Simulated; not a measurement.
# Charge state 0 of Zn_Na in NaYS2 (R-3m)

One charge state (0) of a substitutional impurity in NaYS2 (R-3m), run in a cell of 24 host atoms with 1 Na taken out and 1 Zn put in.

Calculated with an electronic-structure code; plane-wave PAW DFT, LDA; relaxation and single points of a defect supercell.

## 1. The structure

The cell holds 24 atoms: 5 Na, 6 Y, 12 S and 1 Zn. Its edges and angles: a = 7.795 Å, b = 11.692 Å, c = 6.833 Å, α = 73.4°, β = 73.4°, γ = 60.0°. It derives from NaYS2 (space group R-3m). Nearest the centre at fractional (0.500, 0.667, 0.000): Zn21 at 0.00 Å, S11 at 2.84 Å, S20 at 2.84 Å, S12 at 2.84 Å, S19 at 2.84 Å, S24 at 2.84 Å, S7 at 2.84 Å, Na17 at 3.90 Å.

Structure file:

```xyz
24
Lattice="-3.8974 6.7505 0.0000 -11.6922 0.0000 0.0000 -1.9487 1.1251 6.4523" Properties=species:S:1:pos:R:3 pbc="T T T"
Na    0.0000    0.0000    0.0000
Y    -3.8974    2.2502    3.2262
S    -5.8461    3.3752    4.7191
S    -1.9487    1.1251    1.7333
Na   -3.8974    0.0000    0.0000
Y    -7.7948    2.2502    3.2262
S    -9.7435    3.3752    4.7191
S    -5.8461    1.1251    1.7333
Na   -7.7948    0.0000    0.0000
Y   -11.6922    2.2502    3.2262
S   -13.6409    3.3752    4.7191
S    -9.7435    1.1251    1.7333
Na   -1.9487    3.3752    0.0000
Y    -5.8461    5.6254    3.2262
S    -7.7948    6.7505    4.7191
S    -3.8974    4.5003    1.7333
Na   -5.8461    3.3752    0.0000
Y    -9.7435    5.6254    3.2262
S   -11.6922    6.7505    4.7191
S    -7.7948    4.5003    1.7333
Zn   -9.7435    3.3752    0.0000
Y   -13.6409    5.6254    3.2262
S   -15.5896    6.7505    4.7191
S   -11.6922    4.5003    1.7333
```

Known beforehand: the electronic dielectric constant, (5.85, 5.85, 4.44), and the static one, (15.32, 15.32, 9.12), from a response run on this crystal (DFPT, PBEsol) at that run's own cell.

The cell's shortest repeat is 6.8 Å.

Spin is on, and the cell's moment is fixed at 1 μB.

## 2. Geometry, LDA

Random displacements of about 0.05 Å break the site symmetry at the start, so that the relaxation can reach a distorted minimum if there is one. Forces are taken at one point at (¼, ¼, ¼). The electron count is odd, so at least one spin is unpaired; this run locks the moment at 1 μB.

q0_M1.relax/input.yaml

```yaml
crystal:
  lattice:
    - [-1.94870097, 3.37524908, -1.0e-08]
    - [-3.89740193, 0.0, 0.0]
    - [-1.94870097, 1.12508304, 6.45233718]
  atoms:
    - { symbol: Na, position: [0.0, 0.0, 0.0] }
    - { symbol: "Y", position: [0.5, 0.5, 0.5] }
    - { symbol: S, position: [0.75620971, 0.75620971, 0.73137087] }
    - { symbol: S, position: [0.24379029, 0.24379029, 0.26862913] }
  supercell: [2, 3, 1]
  defects: [{ substitution: { at: 20, symbol: Zn } }]
basis:
  ecutwfc: 420
  xc_grid: 2
hamiltonian:
  xc: lda
kpoints:
  mp_grid: { grid: [1, 1, 1], shift: [0.25, 0.25, 0.25] }
magnetization:
  spin_polarized: true
  initial_magnetization: 1
  spin_locking: { lock_magnetization: hard }
scf:
  occupations: { method: fixed }
  max_iter: 100
output:
  forces: true
  charged_corrections: { epsilon: [5.85, 5.85, 4.44], static_epsilon: [15.32, 15.32, 9.12] }
relax:
  f_tol: 0.02
  max_steps: 80
  random_displacement: { amplitude: 0.05, seed: 484 }
checkpoint:
  write: "../q0_M1.relax.run"
  compress: false
  write_wavefunctions: true
  write_every: 100000
```

Launch:

```sh
> dft run input.yaml --threads 8 --pin off --max-ram 13189MiB --backend cpu --events-out ev --progress --plain --runs-dir out
```

Numbers of over 12 decimals in the logs are rounded to 6 here.

Log:

```text
[... repeated set-up lines and file paths are left out, and long positions are rounded to six places ...]
Engine: dft, aarch64-unknown-linux-gnu
Pseudopotentials: kind: paw
Pseudopotential: Na, paw, valence charge 9, recommended cutoff 420 eV (normal), Na.paw
Pseudopotential: Y, paw, valence charge 11, recommended cutoff 420 eV (normal), Y.paw
Pseudopotential: S, paw, valence charge 6, recommended cutoff 420 eV (normal), S.paw
Pseudopotential: Zn, paw, valence charge 12, recommended cutoff 420 eV (normal), Zn.paw
Functional definition: SPW92
  exchange = slater_x
  correlation = pw_c
Crystal: 24 atoms, lattice volume = 509.271 Å³
Basis set: ecut = 420 eV, 9969 PW (Γ), exchange–correlation on 108×160×96 points (8 copies of the dense FFT grid, shifted against one another)
Bands: 122, of which v1, the nominal top of the filled ones, is band 98 counted from 1 (97 counted from 0)
Symmetry: 1 space group operations
k-points: 1
Non-local potential: Na, projectors of the file, l = 0: 3, l = 1: 2, l = 2: 1
Non-local potential: Y, projectors of the file, l = 0: 3, l = 1: 2, l = 2: 2, l = 3: 1
Non-local potential: S, projectors of the file, l = 0: 2, l = 1: 2, l = 2: 2
Non-local potential: Zn, projectors of the file, l = 0: 2, l = 1: 2, l = 2: 3, l = 3: 1
PAW form: soft (Blöchl's): semilocal exchange-correlation on the pseudo side does not see the compensation charge
PAW frozen core: Na, regenerated for the run's functional, and the local potential with it (the file was generated under x = pbe(κ = 0.804, μ = 0.219515), c = pbe(β = 0.066725))
PAW frozen core: Y, regenerated for the run's functional, and the local potential with it (the file was generated under x = pbe(κ = 0.804, μ = 0.219515), c = pbe(β = 0.066725))
PAW frozen core: S, regenerated for the run's functional, and the local potential with it (the file was generated under x = pbe(κ = 0.804, μ = 0.219515), c = pbe(β = 0.066725))
PAW frozen core: Zn, regenerated for the run's functional, and the local potential with it (the file was generated under x = pbe(κ = 0.804, μ = 0.219515), c = pbe(β = 0.066725))
PAW one-centre angular grid: Na, 110 points (default); XC on 64 Gauss nodes
PAW one-centre angular grid: Y, 590 points (default); XC on 64 Gauss nodes
PAW one-centre angular grid: S, 110 points (default); XC on 64 Gauss nodes
PAW one-centre angular grid: Zn, 590 points (default); XC on 64 Gauss nodes
Initial density: superposition of atomic densities (chi_scale 0.1, normalization cell, long waves kept (reshape's long-wave potential 0.15 eV rms))
Starting moments: Σ|m| = 1 μB on 24 of 24 sites
Initial wavefunctions: pseudopotential atomic-orbital guess
Functional: x = slater, c = lda
SCF iter   1: F=—  HF=-43534.050491 eV  |F-HF|=—  |Δ(HF+E_count)|=         —  Δρ=1.95e-2 (↑1.73e-2 ↓1.95e-2)  dr2=1.81e1  dr2_m=3.13e-2  M=1.000 μB ∫|m|=1.007 μB  β_m=0.30  ethr=3.10e-3  ⟨swp⟩=5.0  Hψ=792  notcnv=0  defer=44
preconditioner: auto → Resta (q_TF=auto, 2.325 Å⁻¹)  ε∞=5.6  [insulator: Δε(μ)=0.160 eV  Ē_g=7.935 eV  n_scr=110 (ndim 8)  ℏωp=17.0 eV  f_vac=0.000  ε∞_Penn≈5.6]
spin=Collinear: Resta preconditioning applied to the charge; magnetization (m = ρ↑ − ρ↓) channel mixes plain (no charge-response kernel on spin).
SCF iter   2: F=—  HF=-43531.190410 eV  |F-HF|=—  |Δ(HF+E_count)|=    2.86e0  Δρ=1.32e-2 (↑1.08e-2 ↓1.32e-2)  dr2=6.45e0  dr2_m=1.72e-2  M=1.000 μB ∫|m|=1.009 μB  β_m=0.52  ethr=3.10e-3  ⟨swp⟩=2.5  Hψ=354  notcnv=0  defer=38
SCF iter   3: F=—  HF=-43529.736510 eV  |F-HF|=—  |Δ(HF+E_count)|=    1.45e0  Δρ=4.88e-3 (↑4.88e-3 ↓3.90e-3)  dr2=3.08e-1  dr2_m=1.43e-2  M=1.000 μB ∫|m|=1.036 μB  β_m=0.53  ethr=3.10e-3  ⟨swp⟩=2.5  Hψ=300  notcnv=0  defer=44
SCF iter   4: F=—  HF=-43529.669781 eV  |F-HF|=—  |Δ(HF+E_count)|=   6.67e-2  Δρ=2.30e-3 (↑2.30e-3 ↓2.14e-3)  dr2=1.04e-1  dr2_m=4.77e-3  M=1.000 μB ∫|m|=1.041 μB  β_m=0.61  ethr=1.58e-4  ⟨swp⟩=3.0  Hψ=351  notcnv=0  defer=45
SCF iter   5: F=—  HF=-43529.652446 eV  |F-HF|=—  |Δ(HF+E_count)|=   1.73e-2  Δρ=8.04e-4 (↑8.04e-4 ↓6.59e-4)  dr2=1.27e-2  dr2_m=1.48e-4  M=1.000 μB ∫|m|=1.048 μB  β_m=0.63  ethr=5.34e-5  ⟨swp⟩=2.5  Hψ=350  notcnv=0  defer=45
SCF iter   6: F=—  HF=-43529.649734 eV  |F-HF|=—  |Δ(HF+E_count)|=   2.71e-3  Δρ=2.55e-4 (↑2.51e-4 ↓2.55e-4)  dr2=1.36e-3  dr2_m=5.92e-5  M=1.000 μB ∫|m|=1.050 μB  β_m=0.81  ethr=6.52e-6  ⟨swp⟩=2.0  Hψ=295  notcnv=0  defer=45
SCF iter   7: F=—  HF=-43529.649645 eV  |F-HF|=—  |Δ(HF+E_count)|=   8.83e-5  Δρ=6.13e-5 (↑6.01e-5 ↓6.13e-5)  dr2=8.13e-5  dr2_m=2.36e-6  M=1.000 μB ∫|m|=1.050 μB  β_m=0.89  ethr=6.95e-7  ⟨swp⟩=2.0  Hψ=273  notcnv=0  defer=43
SCF iter   8: F=—  HF=-43529.649659 eV  |F-HF|=—  |Δ(HF+E_count)|=   1.34e-5  Δρ=1.77e-5 (↑1.58e-5 ↓1.77e-5)  dr2=5.83e-6  dr2_m=1.67e-7  M=1.000 μB ∫|m|=1.050 μB  β_m=0.94  ethr=5.13e-9  ⟨swp⟩=2.0  Hψ=760  notcnv=0
SCF iter   9: F=-43529.649658 eV  HF=-43529.649658 eV  |F-HF|=1.88e-7  |Δ(HF+E_count)|=   3.80e-7  Δρ=4.32e-6 (↑4.32e-6 ↓3.82e-6)  dr2=3.59e-7  dr2_m=7.28e-9  M=1.000 μB ∫|m|=1.049 μB  ethr=2.99e-9  ⟨swp⟩=3.0  Hψ=642  notcnv=0
SCF 1 converged in 9 iterations: F = -43529.649658 eV  dr2 = 3.59e-7
  greatest PAW one-centre occupation: 0.999 electrons in one spin orbital (limit 2), on the Na atom at site 8 (counted from 0), in its partial waves of l = 0
relax step   1: F+E_penalty+E_count = -43529.64965829 eV  Δ(F+E_penalty+E_count) = +0.000e0 eV  max|allowed force component| = 5.385e-1 eV/Å  Δτ_max = 0.0000 Å  (9 SCF iters, dr2 threshold 1.00e-5 eV, accepted)
[... the SCF cycles and remarks between the steps are left out from here to the last step ...]
relax step   2: F+E_penalty+E_count = -43529.74829429 eV  Δ(F+E_penalty+E_count) = -9.864e-2 eV  max|allowed force component| = 9.499e-1 eV/Å  Δτ_max = 0.1943 Å  (7 SCF iters, dr2 threshold 1.81e-5 eV, accepted)
relax step   3: F+E_penalty+E_count = -43529.91423826 eV  Δ(F+E_penalty+E_count) = -1.659e-1 eV  max|allowed force component| = 1.025e-1 eV/Å  Δτ_max = 0.1003 Å  (6 SCF iters, dr2 threshold 5.64e-5 eV, accepted)
relax step   4: F+E_penalty+E_count = -43529.92082708 eV  Δ(F+E_penalty+E_count) = -6.589e-3 eV  max|allowed force component| = 3.206e-2 eV/Å  Δτ_max = 0.0176 Å  (5 SCF iters, dr2 threshold 6.57e-7 eV, accepted)
SCF iter   1: F=—  HF=-43529.921971 eV  |F-HF|=—  |Δ(HF+E_count)|=         —  Δρ=1.65e-4 (↑1.40e-4 ↓1.65e-4)  dr2=6.28e-4  dr2_m=4.69e-6  M=1.000 μB ∫|m|=1.050 μB  β_m=0.30  ethr=1.64e-6  ⟨swp⟩=5.0  Hψ=454  notcnv=0  defer=45
SCF iter   2: F=—  HF=-43529.921873 eV  |F-HF|=—  |Δ(HF+E_count)|=   9.76e-5  Δρ=1.14e-4 (↑9.54e-5 ↓1.14e-4)  dr2=2.76e-4  dr2_m=2.35e-6  M=1.000 μB ∫|m|=1.050 μB  β_m=0.60  ethr=3.22e-7  ⟨swp⟩=1.0  Hψ=262  notcnv=0  defer=45
SCF iter   3: F=—  HF=-43529.921795 eV  |F-HF|=—  |Δ(HF+E_count)|=   7.82e-5  Δρ=1.90e-5 (↑1.75e-5 ↓1.90e-5)  dr2=7.33e-6  dr2_m=3.69e-8  M=1.000 μB ∫|m|=1.050 μB  β_m=0.67  ethr=1.42e-7  ⟨swp⟩=2.0  Hψ=349  notcnv=0  defer=32
SCF iter   4: F=—  HF=-43529.921613 eV  |F-HF|=—  |Δ(HF+E_count)|=   1.82e-4  Δρ=1.20e-5 (↑1.20e-5 ↓1.18e-5)  dr2=2.27e-6  dr2_m=2.61e-9  M=1.000 μB ∫|m|=1.050 μB  β_m=0.57  ethr=3.76e-9  ⟨swp⟩=2.0  Hψ=383  notcnv=0  defer=32
SCF iter   5: F=—  HF=-43529.921612 eV  |F-HF|=—  |Δ(HF+E_count)|=   1.16e-6  Δρ=3.26e-6 (↑2.99e-6 ↓3.26e-6)  dr2=2.05e-7  dr2_m=9.55e-10  M=1.000 μB ∫|m|=1.050 μB  β_m=0.74  ethr=1.16e-9  ⟨swp⟩=2.0  Hψ=293  notcnv=0  defer=32
SCF iter   6: F=-43529.921612 eV  HF=-43529.921612 eV  |F-HF|=3.39e-9  |Δ(HF+E_count)|=   1.41e-8  Δρ=8.42e-7 (↑8.08e-7 ↓8.42e-7)  dr2=1.68e-8  dr2_m=4.70e-11  M=1.000 μB ∫|m|=1.050 μB  ethr=5.13e-11  ⟨swp⟩=3.0  Hψ=620  notcnv=0
SCF 5 converged in 6 iterations: F = -43529.921612 eV  dr2 = 1.68e-8
relax step   5: F+E_penalty+E_count = -43529.92161230 eV  Δ(F+E_penalty+E_count) = -7.852e-4 eV  max|allowed force component| = 1.837e-2 eV/Å  Δτ_max = 0.0059 Å  (6 SCF iters, accepted)
NSCF: frozen V_eff on 1 k-points
the band table was solved once a step of the walk had ended and its energy, with any forces and stress, was formed, with the checks that follow a solve (1232 applications of the Hamiltonian). They found nothing against the state; [...]
SCF converged after 6 iterations
Stability checked in part: among states of this total moment the steps that led to this state did not find it unstable. No probe was made; neither looks for a lower state of another moment (fixed_total_moment; see scf.lower_state_search)
Magnetization: 1.0000 μB (98.0000 up, 97.0000 down)
Absolute magnetization: 1.0319 μB (∫|ρ↑−ρ↓|, with the PAW one-centre terms)
Spin contamination: 0.0006 ħ² per cell (⟨S²⟩ above its minimum at these occupations)
Per-site moments (μB) at R_I (Å): [(0.000228397, 1.174583), (0.00850189, 1.109078), (0.00484682, 1.103488), [... 21 left out ...]
Free energy (F): -43529.921612 eV
Harris-Foulkes:  -43529.921612 eV  (|F-HF|=3.39e-9)
Internal energy: -43529.921612 eV  (E = F + TS)
E sigma→0 (E₀):  -43529.921612 eV
Fermi energy:    8.120579 (↑ 8.120579, ↓ 5.968091) eV
--- Per-component energies (eV) ---
  E_band       = -1653.136424
  E_kinetic    = 3875.945760
  E_local      = -13087.295174  (includes V_loc(G=0)·N_el)
  E_nonlocal   = 1874.683133
  E_hartree    = 4629.453999
  E_xc         = -2528.560757
  E_vxc        = -2567.844403  (∫ρ·V_xc dr)
  E_paw        = -26153.165441  (= ΣΔE_a)
  E_vpaw       = -1007.533187  (= ΣTr[D̂ρ^β])
  E_aug_tail   = -0.000368  (compensation charges beyond the density's cutoff)
  E_ewald      = -12147.060240
  E_core_change = 6.077477  (= ΣΔE_core)
  E_smearing   = -0.000000  (= −TS)
  E_closure    = -0.000000  (closes the sum)
  Σ components = -43529.921612   (vs F -43529.921612, Δ=0.00e0)
--- Forces (eV/Å), atoms counted from 1 ---
  atom   1  Na    -0.00569569    -0.00173449    -0.00006139
  atom   2  Y      0.00951673     0.00309830     0.00608410
  atom   3  S      0.00206747    -0.00446013     0.00363750
  atom   4  S     -0.00131992    -0.00104347    -0.00087850
  atom   5  Na     0.00426494     0.00191850     0.00008028
  atom   6  Y     -0.01140144    -0.00821589     0.00540070
  atom   7  S      0.00284312     0.00429317     0.00343499
  atom   8  S      0.00033405     0.00178997    -0.00360598
  atom   9  Na     0.00075712    -0.00226598     0.00033672
  atom  10  Y     -0.00789190    -0.00439031     0.01128214
  atom  11  S     -0.00114303     0.00312625    -0.00055496
  atom  12  S      0.00611629    -0.00390933     0.00027904
  atom  13  Na     0.00005143     0.00160725    -0.00186307
  atom  14  Y      0.00415027     0.00407262     0.00713260
  atom  15  S     -0.00409671     0.00148624    -0.00068157
  atom  16  S      0.00223624    -0.00049465     0.00230746
  atom  17  Na    -0.00492129    -0.00097489     0.00161632
  atom  18  Y      0.00813354    -0.00486102    -0.01837361
  atom  19  S     -0.00498176     0.00711250     0.00163084
  atom  20  S     -0.00139908     0.00120173    -0.00121215
  atom  21  Zn     0.00154058    -0.00176902     0.00058699
  atom  22  Y     -0.00348016     0.00288484    -0.01271260
  atom  23  S      0.00477090    -0.00107671    -0.00122930
  atom  24  S     -0.00045694     0.00259630    -0.00264013
  max |Σ_I F_I| component: 8.21e-6 eV/Å
--- Band table (eV) ---
  k-point 0 ↑: bands = ["-43.5666", "-43.5596", "-43.5070", "-43.5032", [... 114 left out ...] "11.5466", "11.6288", "11.6878", "11.8386"]
  k-point 0 ↓: bands = ["-43.5666", "-43.5596", "-43.5069", "-43.5031", [... 114 left out ...] "11.6037", "11.6636", "11.7233", "11.8623"]
--- Relaxed structure (5 steps of the walk, 5 accepted, 0 SCFs on fresh bases) ---
  F+E_penalty+E_count = -43529.92161230 eV   max|allowed force component| = 1.837e-2 eV/Å
  atoms:
    - { symbol: Na, position: [0.006650, -0.004903, -0.002540] }
    - { symbol: Y, position: [0.252147, 0.163269, 0.503908] }
    - { symbol: S, position: [0.377315, 0.250386, 0.736112] }
    - { symbol: S, position: [0.123661, 0.080382, 0.269503] }
    - { symbol: Na, position: [-0.005130, 0.336215, 0.005154] }
    - { symbol: Y, position: [0.244413, 0.499160, 0.517522] }
    - { symbol: S, position: [0.378582, 0.589667, 0.742789] }
    - { symbol: S, position: [0.124130, 0.411926, 0.279486] }
    - { symbol: Na, position: [0.000796, 0.665855, 0.001497] }
    - { symbol: Y, position: [0.252248, 0.831550, 0.498492] }
    - { symbol: S, position: [0.388126, 0.908552, 0.732577] }
    - { symbol: S, position: [0.144953, 0.735660, 0.261900] }
    - { symbol: Na, position: [0.502046, -0.003116, -0.002427] }
    - { symbol: Y, position: [0.749167, 0.168617, 0.497913] }
    - { symbol: S, position: [0.877727, 0.250994, 0.733004] }
    - { symbol: S, position: [0.624294, 0.081073, 0.266128] }
    - { symbol: Na, position: [0.499097, 0.334439, 0.004941] }
    - { symbol: Y, position: [0.748870, 0.499933, 0.505104] }
    - { symbol: S, position: [0.856104, 0.595943, 0.741344] }
    - { symbol: S, position: [0.612831, 0.423494, 0.269865] }
    - { symbol: Zn, position: [0.501329, 0.665326, 0.002916] }
    - { symbol: Y, position: [0.756701, 0.832310, 0.485720] }
    - { symbol: S, position: [0.876726, 0.920004, 0.723295] }
    - { symbol: S, position: [0.622364, 0.741808, 0.260176] }
```

Wall time 10 s (8 threads of Arm Neoverse V2, shared host); peak memory 1 GiB; 73 s of CPU time.

Step by step:

```csv
step,energy less that of the first step (eV),largest force component (eV/Å)
1,0.0000,0.5385
2,-0.0986,0.9499
3,-0.2646,0.1025
4,-0.2712,0.0321
5,-0.2720,0.0184
```

The atoms that moved most (Å, from the sites as typed, ahead of the random displacement, the mean shift of all atoms taken out):

```csv
atom,dx,dy,dz,length
S19,-0.062,-0.143,0.055,0.166
S12,0.062,0.142,-0.053,0.164
Y6,-0.008,-0.024,0.104,0.107
Y22,0.008,0.023,-0.101,0.104
S24,0.081,-0.012,-0.064,0.104
S7,-0.079,0.010,0.064,0.103
S20,-0.076,-0.066,-0.001,0.101
S11,0.072,0.063,-0.001,0.096
```

Final coordinates:

```xyz
24
Lattice="-3.8974 6.7505 0.0000 -11.6922 0.0000 0.0000 -1.9487 1.1251 6.4523" Properties=species:S:1:pos:R:3 pbc="T T T"
Na    0.0364    0.0420   -0.0164
Y    -3.8737    2.2691    3.2514
S    -5.8326    3.3752    4.7496
S    -1.9470    1.1380    1.7389
Na   -3.9211   -0.0288    0.0333
Y    -7.7974    2.2322    3.3392
S    -9.8175    3.3913    4.7927
S    -5.8447    1.1524    1.8033
Na   -7.7913    0.0071    0.0097
Y   -11.6772    2.2636    3.2164
S   -13.5632    3.4443    4.7268
S    -9.6768    1.2732    1.6899
Na   -1.9155    3.3863   -0.0157
Y    -5.8616    5.6174    3.2127
S    -7.7839    6.7498    4.7296
S    -3.8997    4.5137    1.7171
Na   -5.8651    3.3747    0.0319
Y    -9.7483    5.6235    3.2591
S   -11.7491    6.6132    4.7834
S    -7.8659    4.4405    1.7413
Zn   -9.7387    3.3875    0.0188
Y   -13.6272    5.6546    3.1340
S   -15.5833    6.7321    4.6669
S   -11.6060    4.4940    1.6787
```

The largest force component ends at 0.0184 eV/Å, within the tolerance of 0.02 eV/Å. The energy fell by 0.27 eV, counted from the randomly displaced start.

Neighbours of Zn21 at the end:

```csv
atom,distance (Å)
S19,2.695
S12,2.696
S24,2.732
S7,2.752
S20,2.754
S11,2.775
Na5,3.848
Na1,3.856
Na13,3.869
Na17,3.874
Na9,3.894
Y10,3.905
Y18,3.913
```

[end of part 1 of 2]

[Logs are printed without paths, hosts, clocks, repeated set-up lines and the standing remarks that a program may print on its own settings, such as how far it seeks lower states.]

[Hosts, paths, dates, database ids (printed as entryN), source tags and the programs' standing remarks are cut or masked in the printed files.]

[A defect's name tells the site on which it was built; relaxed atoms can leave that site.]

[For some hosts the program warned that the k-mesh of the response run may be too coarse for force constants and the static dielectric constant; such warnings are not shown here.]
